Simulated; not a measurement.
## Moving the knobs of a GW run on Sr2Nb2O7 (Cmc2_1)

Aim: change settings of a G0W0 run on Sr2Nb2O7 (Cmc2_1) and see what moves.

Main program and level: unnamed code; G0W0 on LDA, plane waves, PAW.

### 1. Set-up

The structure is orthorhombic, space group Cmc2_1 (No. 36). Conventional cell: a = 3.933 Å, b = 26.726 Å, c = 5.683 Å, α = 90.00°, β = 90.00°, γ = 90.00°. Nearest to Sr lie 12 O at 2.54 to 2.98 Å. Nearest to Sr lie 7 O at 2.44 to 3.03 Å. Nearest to Nb lie 6 O at 1.83 to 2.23 Å. Nearest to Nb lie 6 O at 1.84 to 2.19 Å. Nearest to O lie 2 Nb at 1.95 to 2.07 Å and 2 Sr at 2.54 Å. Nearest to O lie 1 Nb at 1.83 Å and 3 Sr at 2.51 to 2.65 Å. Farther neighbours and most contacts between anions are not listed.

Geometry: measured cell, ions relaxed with LDA. The runs that relaxed it are not among those shown. The default PAW set here is soft_2. Its files were made with PBE.

### 2. The base run: 4×4×2 mesh, 891 empty bands, screening to 120 eV

G0W0 replaces the xc potential by the self-energy, built once from these orbitals. Only a window of levels is corrected, while the sums run over the empty bands that the input names.

input.yaml reads:

```yaml
crystal:
  lattice:
    - [1.9665, -13.363, 0.0]
    - [1.9665, 13.363, 0.0]
    - [0.0, 0.0, 5.683]
  atoms:
    - { symbol: Sr, position: [0.5521877735, 0.4478122265, 0.5350979701] }
    - { symbol: Sr, position: [0.4478122265, 0.5521877735, 0.0350979701] }
    - { symbol: Sr, position: [0.2884570159, 0.7115429841, 0.4875494494] }
    - { symbol: Sr, position: [0.7115429841, 0.2884570159, 0.9875494494] }
    - { symbol: Nb, position: [0.1606484813, 0.8393515187, 0.5150898079] }
    - { symbol: Nb, position: [0.8393515187, 0.1606484813, 0.0150898079] }
    - { symbol: Nb, position: [0.9434264842, 0.0565735158, 0.5349215033] }
    - { symbol: Nb, position: [0.0565735158, 0.9434264842, 0.0349215033] }
    - { symbol: O, position: [0.0935471133, 0.9064528867, 0.3315407553] }
    - { symbol: O, position: [0.9064528867, 0.0935471133, 0.8315407553] }
    - { symbol: O, position: [0.2020724294, 0.7979275706, 0.2582045411] }
    - { symbol: O, position: [0.7979275706, 0.2020724294, 0.7582045411] }
    - { symbol: O, position: [0.5473132226, 0.4526867774, 0.0581390819] }
    - { symbol: O, position: [0.4526867774, 0.5473132226, 0.5581390819] }
    - { symbol: O, position: [0.9940311537, 0.0059688463, 0.2826369759] }
    - { symbol: O, position: [0.0059688463, 0.9940311537, 0.7826369759] }
    - { symbol: O, position: [0.8925161746, 0.1074838254, 0.3171551388] }
    - { symbol: O, position: [0.1074838254, 0.8925161746, 0.8171551388] }
    - { symbol: O, position: [0.3501854685, 0.6498145315, 0.0412420124] }
    - { symbol: O, position: [0.6498145315, 0.3501854685, 0.5412420124] }
    - { symbol: O, position: [0.7875113644, 0.2124886356, 0.234822764] }
    - { symbol: O, position: [0.2124886356, 0.7875113644, 0.734822764] }
kpoints:
  mp_grid: { grid: [4, 4, 2] }
hamiltonian:
  xc: lda
scf:
  occupations: { method: fixed }
gw:
  n_empty_bands: 891
  ecut_chi: 120.0
  qp_bands: [v4, c4]
  qp_kpoints: band_edges
  screening: { model: contour_deformation }
```

Started as:

```
$ dft run input.yaml --threads 24 --pin off --max-ram 82944MiB --backend cuda --events-out ev --progress --plain --runs-dir out --devices 1 --max-vram 78GiB
```

Numbers of over 12 decimals in the logs are rounded to 6 here.

The program printed:

```text
GPUs: using 1 of 1 available (devices: 1).
Engine: dft, aarch64-unknown-linux-gnu
Pseudopotentials: kind: paw
Pseudopotential: Sr, paw, valence charge 10, recommended cutoff 420 eV (normal), Sr.paw
Pseudopotential: Nb, paw, valence charge 13, recommended cutoff 420 eV (normal), Nb.paw
Pseudopotential: O, paw, valence charge 6, recommended cutoff 420 eV (normal), O.paw
Functional definition: SPW92
  exchange = slater_x
  correlation = pw_c
[...]
Crystal: 22 atoms, lattice volume = 298.680 Å³
Basis set: ecut = 420 eV, 5889 PW (Γ)
Bands: 110, of which v1, the nominal top of the filled ones, is band 88 counted from 1 (87 counted from 0)
Symmetry: 4 space group operations
Space group: Cmc21 (ITA 36), of the structure as read, at distance tolerance 6.7e-5 Å
k-points: 14 of 32
Non-local potential: Sr, projectors of the file, l = 0: 3, l = 1: 2, l = 2: 2
Non-local potential: Nb, projectors of the file, l = 0: 3, l = 1: 2, l = 2: 2, l = 3: 1
Non-local potential: O, projectors of the file, l = 0: 2, l = 1: 2, l = 2: 1
PAW form: soft (Blöchl's): semilocal exchange-correlation on the pseudo side does not see the compensation charge
PAW frozen core: Sr, regenerated for the run's functional, and the local potential with it (the file was generated under x = pbe(κ = 0.804, μ = 0.219515), c = pbe(β = 0.066725))
PAW frozen core: Nb, regenerated for the run's functional, and the local potential with it (the file was generated under x = pbe(κ = 0.804, μ = 0.219515), c = pbe(β = 0.066725))
PAW frozen core: O, regenerated for the run's functional, and the local potential with it (the file was generated under x = pbe(κ = 0.804, μ = 0.219515), c = pbe(β = 0.066725))
PAW one-centre angular grid: Sr, 110 points (default); XC on 64 Gauss nodes
PAW one-centre angular grid: Nb, 590 points (default); XC on 64 Gauss nodes
PAW one-centre angular grid: O, 110 points (default); XC on 64 Gauss nodes
Initial density: superposition of atomic densities (neutral atoms: chi_scale 0, normalization atom), corrected by the library's trained network
Initial wavefunctions: pseudopotential atomic-orbital guess
[...]
Functional: x = slater, c = lda
SCF iter   1: F=—  HF=-39353.000056 eV  |F-HF|=—  |Δ(HF+E_count)|=         —  Δρ=1.81e-2  dr2=1.01e0  ethr=1.77e-3  ⟨swp⟩=5.0  Hψ=6099  notcnv=0  defer=276
preconditioner: auto → Resta (q_TF=auto, 2.498 Å⁻¹)  ε∞=4.9  [insulator: Δε(μ)=2.431 eV  Ē_g=12.688 eV  n_scr=78 (ndim 8)  ℏωp=25.1 eV  f_vac=0.063  ε∞_Penn≈4.9]
SCF iter   2: F=—  HF=-39352.818269 eV  |F-HF|=—  |Δ(HF+E_count)|=   1.82e-1  Δρ=7.47e-3  dr2=1.34e-1  ethr=5.74e-4  ⟨swp⟩=2.1  Hψ=2437  notcnv=0  defer=274
SCF iter   3: F=—  HF=-39352.790860 eV  |F-HF|=—  |Δ(HF+E_count)|=   2.74e-2  Δρ=2.59e-3  dr2=1.88e-2  ethr=7.60e-5  ⟨swp⟩=2.0  Hψ=2201  notcnv=0  defer=280
SCF iter   4: F=—  HF=-39352.786490 eV  |F-HF|=—  |Δ(HF+E_count)|=   4.37e-3  Δρ=1.37e-3  dr2=5.20e-3  ethr=1.07e-5  ⟨swp⟩=2.8  Hψ=1965  notcnv=0  defer=280
SCF iter   5: F=—  HF=-39352.785456 eV  |F-HF|=—  |Δ(HF+E_count)|=   1.03e-3  Δρ=2.85e-4  dr2=2.65e-4  ethr=2.95e-6  ⟨swp⟩=2.0  Hψ=2200  notcnv=0  defer=280
SCF iter   6: F=—  HF=-39352.785454 eV  |F-HF|=—  |Δ(HF+E_count)|=   2.19e-6  Δρ=1.23e-4  dr2=6.75e-5  ethr=1.50e-7  ⟨swp⟩=2.1  Hψ=2417  notcnv=0  defer=271
[...]
SCF iter   9: F=—  HF=-39352.785446 eV  |F-HF|=—  |Δ(HF+E_count)|=   7.60e-8  Δρ=1.08e-5  dr2=4.02e-7  ethr=1.76e-9  ⟨swp⟩=2.0  Hψ=2021  notcnv=0  defer=239
SCF iter  10: F=—  HF=-39352.785446 eV  |F-HF|=—  |Δ(HF+E_count)|=   2.28e-8  Δρ=6.70e-6  dr2=1.41e-7  ethr=5.68e-11  ⟨swp⟩=15.4  Hψ=7922  notcnv=0
SCF iter  11: F=-39352.785446 eV  HF=-39352.785446 eV  |F-HF|=5.81e-9  |Δ(HF+E_count)|=   2.24e-9  Δρ=2.25e-6  dr2=1.81e-8  ethr=5.68e-11  ⟨swp⟩=2.0  Hψ=2828  notcnv=0
SCF 1 converged in 11 iterations: F = -39352.785446 eV  dr2 = 1.81e-8
[...]
NSCF: frozen V_eff on 14 k-points
[...]
SCF converged after 11 iterations
[...]
6    92     12.6719   -14.0741    -5.2846   -20.7575  0.7618    14.1075    14.0707  root
     7    85      7.8714   -25.6446     4.5019   -20.7719  0.7361     7.4983     7.5005  root
     7    86      7.8714   -25.6446     4.5019   -20.7719  0.7361     7.4983     7.5005  root
     7    87      8.0333   -25.7319     4.5242   -20.8714  0.7364     7.6952     7.6970  root
     7    88      8.0333   -25.7319     4.5242   -20.8714  0.7364     7.6952     7.6970  root
     7    89     12.4450   -14.5022    -4.9243   -20.8310  0.7682    13.8813    13.8495  root
     7    90     12.4450   -14.5022    -4.9243   -20.8310  0.7682    13.8813    13.8495  root
     7    91     12.7458   -14.8157    -5.2215   -21.4243  0.7543    14.1718    14.1329  root
[...]
13    89     11.0974   -13.9813    -4.5561   -19.8136  0.7793    12.3942    12.3735  root
    13    90     11.0974   -13.9813    -4.5561   -19.8136  0.7793    12.3942    12.3735  root
    13    91     11.7062   -13.9543    -4.7051   -19.9979  0.7760    13.0700    13.0447  root
    13    92     11.7062   -13.9543    -4.7051   -19.9979  0.7760    13.0700    13.0447  root
```

The job ended after 83 s (1 × NVIDIA GB200 (shared by 2 runs) with 24 threads of Arm Neoverse V2, shared host; peak memory 4.4 GiB; 3.5 min of CPU time).

Reading the cycles: dr2 is the Hartree energy of the density residual (eV), the measure of convergence; HF is the Harris–Foulkes estimate of the energy, which meets the free energy F at convergence.

This step gave:

- bands summed: 979
- RPA ε∞ on this mesh (eigenvalues): 4.400, 4.863, 4.890
- plane waves in the screening matrix: 887
- q-points in the mesh: 32
- G0W0 gap on the mesh: 4.253 eV
- k of the valence top: 0, -0.5, 0
- k of the conduction bottom: 0, 0, 0
- starting gap on the mesh: 2.652 eV
- Z at the valence top: 0.7369
- Z at the conduction bottom: 0.7864
- least direct G0W0 gap on the computed points: 4.392 eV

The gap on the mesh goes from 2.65 eV to 4.25 eV, a correction of +1.60 eV. Between the two edge states, bare exchange in place of the xc potential would open the gap by 10.68 eV, and correlation takes back 9.07 eV.

### 3. Variant: other PAW set

Edit input.yaml of step 2 so:

```diff
@@ -32,2 +32,3 @@
   xc: lda
+  pseudopotentials: { kind: paw, source: jth }
 scf:
@@ -35,4 +36,4 @@
 gw:
-  n_empty_bands: 891
-  ecut_chi: 120.0
+  n_empty_bands: 678
+  ecut_chi: 100
   qp_bands: [v4, c4]
```

The program printed:

```text
Warning: <dir> the checks of this Sr dataset prove no rule for summing its radial tables, as where they were carried onto another mesh than they were made on, and Gregory's rule is taken, under which a leading mesh point left out moves its sums only by what lay on the interval it spanned. That does not make them correct, and they differ from Quantum ESPRESSO's on this file; a re-export a fraction of a mesh step off can move them. hamiltonian.pseudopotentials.radial_quadrature: simpson_from_first_knot sums it by `pw.x`'s rule; on a PAW file no value gives `pw.x`'s numbers. What more to know: hamiltonian.pseudopotentials.radial_quadrature, in the input reference
Warning: <dir> the checks of this Nb dataset prove no rule for summing its radial tables, as where they were carried onto another mesh than they were made on, and Gregory's rule is taken, under which a leading mesh point left out moves its sums only by what lay on the interval it spanned. That does not make them correct, and they differ from Quantum ESPRESSO's on this file; a re-export a fraction of a mesh step off can move them. hamiltonian.pseudopotentials.radial_quadrature: simpson_from_first_knot sums it by `pw.x`'s rule; on a PAW file no value gives `pw.x`'s numbers. What more to know: hamiltonian.pseudopotentials.radial_quadrature, in the input reference
[...]
GPUs: using 1 of 1 available (devices: 1).
[...]
Crystal: 22 atoms, lattice volume = 298.680 Å³
Basis set: ecut = 1380 eV, 34717 PW (Γ)
Bands: 110, of which v1, the nominal top of the filled ones, is band 88 counted from 1 (87 counted from 0)
Symmetry: 4 space group operations
[...]
k-points: 14 of 32
[...]
SCF iter   1: F=—  HF=-39311.076776 eV  |F-HF|=—  |Δ(HF+E_count)|=         —  Δρ=7.60e-2  dr2=2.90e1  ethr=3.10e-3  ⟨swp⟩=5.2  Hψ=6355  notcnv=0  defer=252
[...]
SCF iter   2: F=—  HF=-39304.462654 eV  |F-HF|=—  |Δ(HF+E_count)|=    6.61e0  Δρ=4.23e-2  dr2=4.16e0  ethr=3.10e-3  ⟨swp⟩=3.0  Hψ=2864  notcnv=0  defer=263
[...]
SCF 1 converged in 13 iterations: F = -39303.010687 eV  dr2 = 4.71e-8
[...]
SCF converged after 13 iterations
[...]
6    92     12.5953   -14.0776    -5.0058   -20.7680  0.7649    14.3364    14.2799  root
     7    85      7.7989   -25.6457     4.6117   -20.7802  0.7381     7.5440     7.5451  root
     7    86      7.7989   -25.6457     4.6117   -20.7802  0.7381     7.5440     7.5451  root
     7    87      7.9629   -25.7384     4.6378   -20.8820  0.7384     7.7435     7.7443  root
     7    88      7.9629   -25.7384     4.6378   -20.8820  0.7384     7.7435     7.7443  root
     7    89     12.3676   -14.5039    -4.6452   -20.8398  0.7713    14.1076    14.0584  root
     7    90     12.3676   -14.5039    -4.6452   -20.8398  0.7713    14.1076    14.0584  root
     7    91     12.6708   -14.8224    -4.9409   -21.4368  0.7575    14.4035    14.3443  root
[...]
13    89     11.0162   -13.9782    -4.2933   -19.8215  0.7822    12.5984    12.5663  root
    13    90     11.0162   -13.9782    -4.2933   -19.8215  0.7822    12.5984    12.5663  root
    13    91     11.6266   -13.9515    -4.4453   -20.0063  0.7789    13.2747    13.2362  root
    13    92     11.6266   -13.9515    -4.4453   -20.0063  0.7789    13.2747    13.2362  root
```

Wall time 2.6 min (1 × NVIDIA GB200 (shared by 2 runs) with 24 threads); peak memory 13 GiB.

The G0W0 gap on the mesh is 4.393 eV.

Against the base:

| setting | base | variant |
| --- | --- | --- |
| files | default PAW | JTH PAW |
| empty bands | 891 | 678 |
| screening cutoff (eV) | 120.0 | 100 |

| quantity | variant | base |
| --- | --- | --- |
| starting gap on the mesh | 2.640 | 2.652 |
| G0W0 gap on the mesh | 4.393 | 4.253 |
| least direct G0W0 gap on the computed points | 4.535 | 4.392 |
| Z at the valence top | 0.739 | 0.737 |
| Z at the conduction bottom | 0.789 | 0.786 |

### 4. Outcome

```
base          : 4.25 eV, 83 s
other PAW set : 4.39 eV, 2.6 min
```

**Reading.** Other PAW set: the gap moves by +0.14 eV (the plane-wave cutoff goes from 420 to 1380 eV). The variant differs from the base in files, empty bands and screening cutoff together, so the change can't be laid to one of them. All runs here use a coarse mesh and modest cutoffs; they test settings and are not final values. The 4×4×2 mesh is coarse for this cell (its supercell is 11 Å along the shortest edge). The RPA ε∞ on it, from the LDA start, is 4.40, 4.86 and 4.89; such meshes misread the long-range screening, most where the gap is narrow. The many-body steps are scalar-relativistic: spin-orbit coupling is not in them.

[Paths, hosts, dates, memory and timing lines, banners, echoed tables and standing remarks are left out of the program output.]

[Logs are printed without paths, hosts, clocks, repeated set-up lines and the standing remarks that a program may print on its own settings, such as how far it seeks lower states.]

[Runs of the session that timed out or met a known fault of the program may be left out.]

[Cells called generated may have been cut or substituted from an entry of the Crystallography Open Database or the Materials Project.]

[Hosts, paths, dates, database ids (printed as entryN), source tags and the programs' standing remarks are cut or masked in the printed files.]
